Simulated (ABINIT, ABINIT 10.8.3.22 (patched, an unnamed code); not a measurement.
# AlN (F-43m): G0W0 with ABINIT, start to end

How does a plane-wave GW calculation on AlN (F-43m) run from the first input to the gap?

Main program and level: ABINIT 10.8.3.22 (patched build); PBE and many-body steps on it, plane waves.

This is a report of a sequence of runs, with most program output left out.

### Step 1. Set-up

It takes space group F-43m (No. 216, cubic). The conventional cell has a = 4.368 Å, b = 4.368 Å, c = 4.368 Å, α = 90.00°, β = 90.00°, γ = 90.00°. Al has 4 N at 1.89 Å nearest. Nearest to N lie 4 Al at 1.89 Å. Farther neighbours and most contacts between anions are not listed.

The cell and positions are those that the Materials Project relaxed with its own functionals (PBE, PBE+U or r2SCAN), kept fixed. This is not the form that AlN usually takes at ambient conditions.

### Step 2. Ground state

This step: ABINIT 10.8.3.22 (patched build); DFT, PBE, plane waves, norm-conserving pseudopotentials.

The ground-state density comes first.

Contents of run.abi:

```
acell 3*1.0 Angstrom
rprim 
  -0.000000000000 2.183993559600 2.183993559600
  2.183993559600 -0.000000000000 2.183993559600
  2.183993559600 2.183993559600 -0.000000000000
ntypat 2
znucl 13 7
natom 2
typat 1 2
xred 
  0.000000000000 0.000000000000 0.000000000000
  0.750000000000 0.750000000000 0.750000000000
pp_dirpath "pseudos"
pseudos "Al.upf, N.upf"
ecut 36
ngkpt 8 8 8
nshiftk 1
shiftk 0 0 0
kptopt 1
chksymbreak 0
nband 9
occopt 1
tolvrs 1e-10
nstep 60
prtwf 0
optforces 0
optstress 0
indata_prefix "in"
outdata_prefix "out"
tmpdata_prefix "tmp"
```

The run is started by

```sh
$ abinit run.abi > log
```

Run time: 11 s. Hardware: 1 MPI rank of Arm Neoverse V1, shared host; peak memory 0.06 GiB.

This step gave:

| Quantity | Value |
| --- | --- |
| total energy | -348.0988 eV |
| gap | 3.325 eV |
| k of the valence top | 0, 0, 0 |
| k of the conduction bottom | 0.5, 0.5, 0 |
| least direct gap | 4.192 eV |

The gap is indirect, with the least direct gap 0.87 eV higher.

### Step 3. Bands along the symmetry lines

Levels along a band path, at the cheap level, show where the edges lie and whether the meshes to come will hold them.

Contents of run.abi:

```
acell 3*1.0 Angstrom
rprim 
  -0.000000000000 2.183993559600 2.183993559600
  2.183993559600 -0.000000000000 2.183993559600
  2.183993559600 2.183993559600 -0.000000000000
ntypat 2
znucl 13 7
natom 2
typat 1 2
xred 
  0.000000000000 0.000000000000 0.000000000000
  0.750000000000 0.750000000000 0.750000000000
pp_dirpath "pseudos"
pseudos "Al.upf, N.upf"
ecut 36
iscf -2
irdden 1
kptopt 0
nkpt 50
kpt 
  0.00000000 0.00000000 0.00000000
  -0.06250000 -0.06250000 0.00000000
  -0.12500000 -0.12500000 0.00000000
  -0.18750000 -0.18750000 0.00000000
  -0.25000000 -0.25000000 0.00000000
  -0.31250000 -0.31250000 0.00000000
  -0.37500000 -0.37500000 0.00000000
  -0.43750000 -0.43750000 0.00000000
  -0.50000000 -0.50000000 0.00000000
  -0.48437500 -0.48437500 0.03125000
  -0.46875000 -0.46875000 0.06250000
  -0.45312500 -0.45312500 0.09375000
  -0.43750000 -0.43750000 0.12500000
  -0.42187500 -0.42187500 0.15625000
  -0.40625000 -0.40625000 0.18750000
  -0.39062500 -0.39062500 0.21875000
  -0.37500000 -0.37500000 0.25000000
  -0.37500000 0.00000000 0.37500000
  -0.32812500 0.00000000 0.32812500
  -0.28125000 0.00000000 0.28125000
  -0.23437500 0.00000000 0.23437500
  -0.18750000 0.00000000 0.18750000
  -0.14062500 0.00000000 0.14062500
  -0.09375000 0.00000000 0.09375000
  -0.04687500 0.00000000 0.04687500
  0.00000000 0.00000000 0.00000000
  0.00000000 0.00000000 0.06250000
  0.00000000 0.00000000 0.12500000
  0.00000000 0.00000000 0.18750000
  0.00000000 0.00000000 0.25000000
  0.00000000 0.00000000 0.31250000
  0.00000000 0.00000000 0.37500000
  0.00000000 0.00000000 0.43750000
  0.00000000 0.00000000 0.50000000
  -0.06250000 -0.03125000 0.46875000
  -0.12500000 -0.06250000 0.43750000
  -0.18750000 -0.09375000 0.40625000
  -0.25000000 -0.12500000 0.37500000
  -0.31250000 -0.15625000 0.34375000
  -0.37500000 -0.18750000 0.31250000
  -0.43750000 -0.21875000 0.28125000
  -0.50000000 -0.25000000 0.25000000
  -0.50000000 -0.28125000 0.21875000
  -0.50000000 -0.31250000 0.18750000
  -0.50000000 -0.34375000 0.15625000
  -0.50000000 -0.37500000 0.12500000
  -0.50000000 -0.40625000 0.09375000
  -0.50000000 -0.43750000 0.06250000
  -0.50000000 -0.46875000 0.03125000
  -0.50000000 -0.50000000 0.00000000
istwfk *1
nband 11
nbdbuf 2
tolwfr 1e-08
nstep 40
prtwf 0
prtvol 0
indata_prefix "in"
outdata_prefix "out"
tmpdata_prefix "tmp"
```

The run is started by

```sh
$ abinit run.abi > log
```

The job ended after 9.5 s (1 MPI rank; peak memory 0.07 GiB).

This step gave:

```yaml
gap: 3.325 eV
k_of_the_valence_top: 0, 0, 0
k_of_the_conduction_bottom: -0.5, -0.5, 0
least_direct_gap: 4.192 eV
```

The gap is 3.325 eV, as in the run before at this level.

Electronic bands along the path, in eV, zero at the top of the highest filled band; v1 is the highest filled band, c1 the lowest empty one:

```
    point      v4     v3     v2     v1    c1     c2     c3     c4
        Γ  -14.97   0.00   0.00   0.00  4.19  12.59  12.59  12.59
  halfway  -13.84  -2.88  -0.98  -0.98  5.96  10.29  11.51  14.02
        X  -12.28  -4.90  -1.78  -1.78  3.32   8.65  13.92  15.70
  halfway  -12.27  -4.73  -2.47  -1.67  3.96   9.19  13.67  15.23
        U  -12.30  -4.25  -3.63  -1.37  5.17  10.12  13.05  14.17
jump to K  -12.30  -4.25  -3.63  -1.37  5.17  10.12  13.05  14.17
  halfway  -13.74  -3.54  -1.50  -0.20  7.34  10.30  11.41  12.58
        Γ  -14.97   0.00   0.00   0.00  4.19  12.59  12.59  12.59
  halfway  -14.12  -3.26  -0.26  -0.26  6.45  10.98  12.35  12.35
        L  -12.92  -5.86  -0.48  -0.48  7.39   9.85  11.17  11.17
  halfway  -12.60  -5.14  -2.22  -1.12  7.11   9.26  12.17  12.69
        W  -12.23  -3.77  -3.44  -2.70  6.05  11.45  11.98  12.16
  halfway  -12.25  -4.56  -2.40  -2.29  4.57   9.69  13.40  13.89
        X  -12.28  -4.90  -1.78  -1.78  3.32   8.65  13.92  15.70
```

### Step 4. Empty states on the mesh, 6×6×6 mesh, 72 bands

The sums over transitions need many empty states on a uniform mesh; this step solves for them.

Contents of run.abi:

```
acell 3*1.0 Angstrom
rprim 
  -0.000000000000 2.183993559600 2.183993559600
  2.183993559600 -0.000000000000 2.183993559600
  2.183993559600 2.183993559600 -0.000000000000
ntypat 2
znucl 13 7
natom 2
typat 1 2
xred 
  0.000000000000 0.000000000000 0.000000000000
  0.750000000000 0.750000000000 0.750000000000
pp_dirpath "pseudos"
pseudos "Al.upf, N.upf"
ecut 36
ngkpt 6 6 6
nshiftk 1
shiftk 0 0 0
kptopt 1
chksymbreak 0
iscf -2
irdden 1
istwfk *1
nband 72
nbdbuf 6
tolwfr 1e-09
nstep 60
prtvol 0
indata_prefix "in"
outdata_prefix "out"
tmpdata_prefix "tmp"
```

The run is started by

```sh
$ abinit run.abi > log
```

Elapsed: 30 s, on 1 MPI rank; peak memory 0.08 GiB.

Numbers from this step:

```
gap                                                           : 3.325 eV
k of the valence top                                          : 0, 0, 0
k of the conduction bottom                                    : 0.5, 0.5, 0
least direct gap                                              : 4.192 eV
k points computed                                             : 16
lowest point of the top converged band, above the valence top : 106.1802 eV
```

On this mesh the gap is 3.325 eV.

### Step 5. Screening, 6×6×6 mesh, 66 bands, screening to 217.7 eV

The RPA dielectric matrix is built and inverted for each q.

This step: RPA screening on PBE, plane waves, norm-conserving pseudopotentials.

Edit run.abi of step 4 so:

```diff
@@ -20,10 +20,11 @@
 chksymbreak 0
-iscf -2
-irdden 1
 istwfk *1
-nband 72
-nbdbuf 6
-tolwfr 1e-09
-nstep 60
-prtvol 0
+occopt 1
+irdwfk 1
+optdriver 3
+nband 66
+ecuteps 8
+inclvkb 2
+awtr 1
+symchi 1
 indata_prefix "in"
```

The run is started by

```sh
$ abinit run.abi > log
```

The job ended after 81 s (1 MPI rank; peak memory 0.31 GiB).

Numbers from this step:

| Property | Result |
| --- | --- |
| ε∞ with local fields, on this mesh, along the program's q direction | 4.355 |
| the same without local fields | 4.800 |
| plasma frequency | 23.01 eV |
| plane waves in the screening matrix | 169 |

Local fields lower ε∞ by 9 %.

### Step 6. Self-energy, 6×6×6 mesh, 66 bands, screening to 217.7 eV

The self-energy is evaluated for the states that the input lists, and the levels follow from it, in one-shot runs by the linearised quasiparticle equation.

This step: G0W0 on PBE, plane waves, norm-conserving pseudopotentials.

Edit run.abi of step 5 so:

```diff
@@ -23,8 +23,17 @@
 irdwfk 1
-optdriver 3
+optdriver 4
 nband 66
+gwcalctyp 0
+ecutsigx 36
+symsigma 1
+nkptgw 2
+kptgw 
+  0.0000000000 0.0000000000 0.0000000000
+  0.5000000000 0.5000000000 0.0000000000
+bdgw 
+  2 8
+  3 6
 ecuteps 8
-inclvkb 2
-awtr 1
-symchi 1
+irdscr 1
+ppmodel 1
 indata_prefix "in"
```

The run is started by

```sh
$ abinit run.abi > log
```

Wall time 24 s (1 MPI rank); peak memory 0.34 GiB.

This step gave:

```
G0W0 gap on the points computed              : 4.448 eV
starting gap on the mesh                     : 3.325 eV
k of the valence top                         : 0, 0, 0
k of the conduction bottom                   : 0.5, 0.5, 0
Z at the valence top                         : 0.786
Z at the conduction bottom                   : 0.836
least direct G0W0 gap on the computed points : 5.546 eV
```

The gap on the mesh goes from 3.32 eV to 4.45 eV, a correction of +1.12 eV.

Limits: finite bands, cutoff and mesh. v1 is the top filled band, c1 the lowest empty one. The levels before and after the correction (eV, zero at the valence-band top of each column):

```
           conduction bottom  valence top
Kohn-Sham               3.32         0.00
     G0W0               4.45         0.00
```

```
                       level  energy (eV)
Kohn-Sham            Γ v3-v1        0.000
Kohn-Sham               Γ c1        4.192
Kohn-Sham            Γ c2-c4       12.589
Kohn-Sham  (0.5 0.5 0) v2-v1       -1.776
Kohn-Sham     (0.5 0.5 0) c1        3.325
Kohn-Sham     (0.5 0.5 0) c2        8.652
     G0W0            Γ v3-v1        0.000
     G0W0               Γ c1        5.546
     G0W0            Γ c2-c4       13.976
     G0W0  (0.5 0.5 0) v2-v1       -2.084
     G0W0     (0.5 0.5 0) c1        4.448
     G0W0     (0.5 0.5 0) c2       10.026
```

### Step 7. Where the time went

Times are wall times on 1 MPI rank of Arm Neoverse V1, shared host, good to a factor of about two.

```
                          step   time  share  memory (GiB)
                  ground state   11 s    7 %          0.06
bands along the symmetry lines  9.5 s    6 %          0.07
      empty states on the mesh   30 s   19 %          0.08
                     screening   81 s   52 %          0.31
                   self-energy   24 s   16 %          0.34
```

### Step 8. What came out

| Item | Value |
| --- | --- |
| PBE gap | 3.32 eV, indirect |
| G0W0 gap on the mesh | 4.45 eV |
| GW settings | 6×6×6 mesh, 66 bands, screening to 217.7 eV, Godby-Needs plasmon pole |
| known limits | not at the basis limit |

G0W0 moves the gap on the mesh from 3.32 eV to 4.45 eV (+1.12 eV), with Z of 0.79 and 0.84 at the edges. Local fields lower the RPA ε∞ on this mesh from 4.80 to 4.36. Only 2 of the mesh's irreducible points were corrected, so a valley elsewhere could overtake. The dearest step here is «screening». Bands and cutoff are finite, so the gap is not at the basis limit. The miss can reach some tenths of an eV and take either sign; the mesh is an error of its own. In the G0W0 run levels were corrected at 2 k points alone, so a gap called «on the mesh» is the least over those, and an edge elsewhere would be missed.

[Paths, hosts, dates, memory and timing lines, banners, echoed tables and standing remarks are left out of the program output.]

[Logs are printed without paths, hosts, clocks, repeated set-up lines and the standing remarks that a program may print on its own settings, such as how far it seeks lower states.]

[Runs of the session that timed out or met a known fault of the program may be left out.]

[Hosts, paths, dates, database ids (printed as entryN), source tags and the programs' standing remarks are cut or masked in the printed files.]

[G0W0 gaps are taken among the corrected bands and points alone; a level outside them can change the order at an edge.]

[Where the unnamed code stands beside ABINIT at settings called matched, ABINIT's density can come from a denser mesh and the files from another edition; pairs whose starting gaps differed by over 0.03 eV were left out, so agreement reads better than it is.]
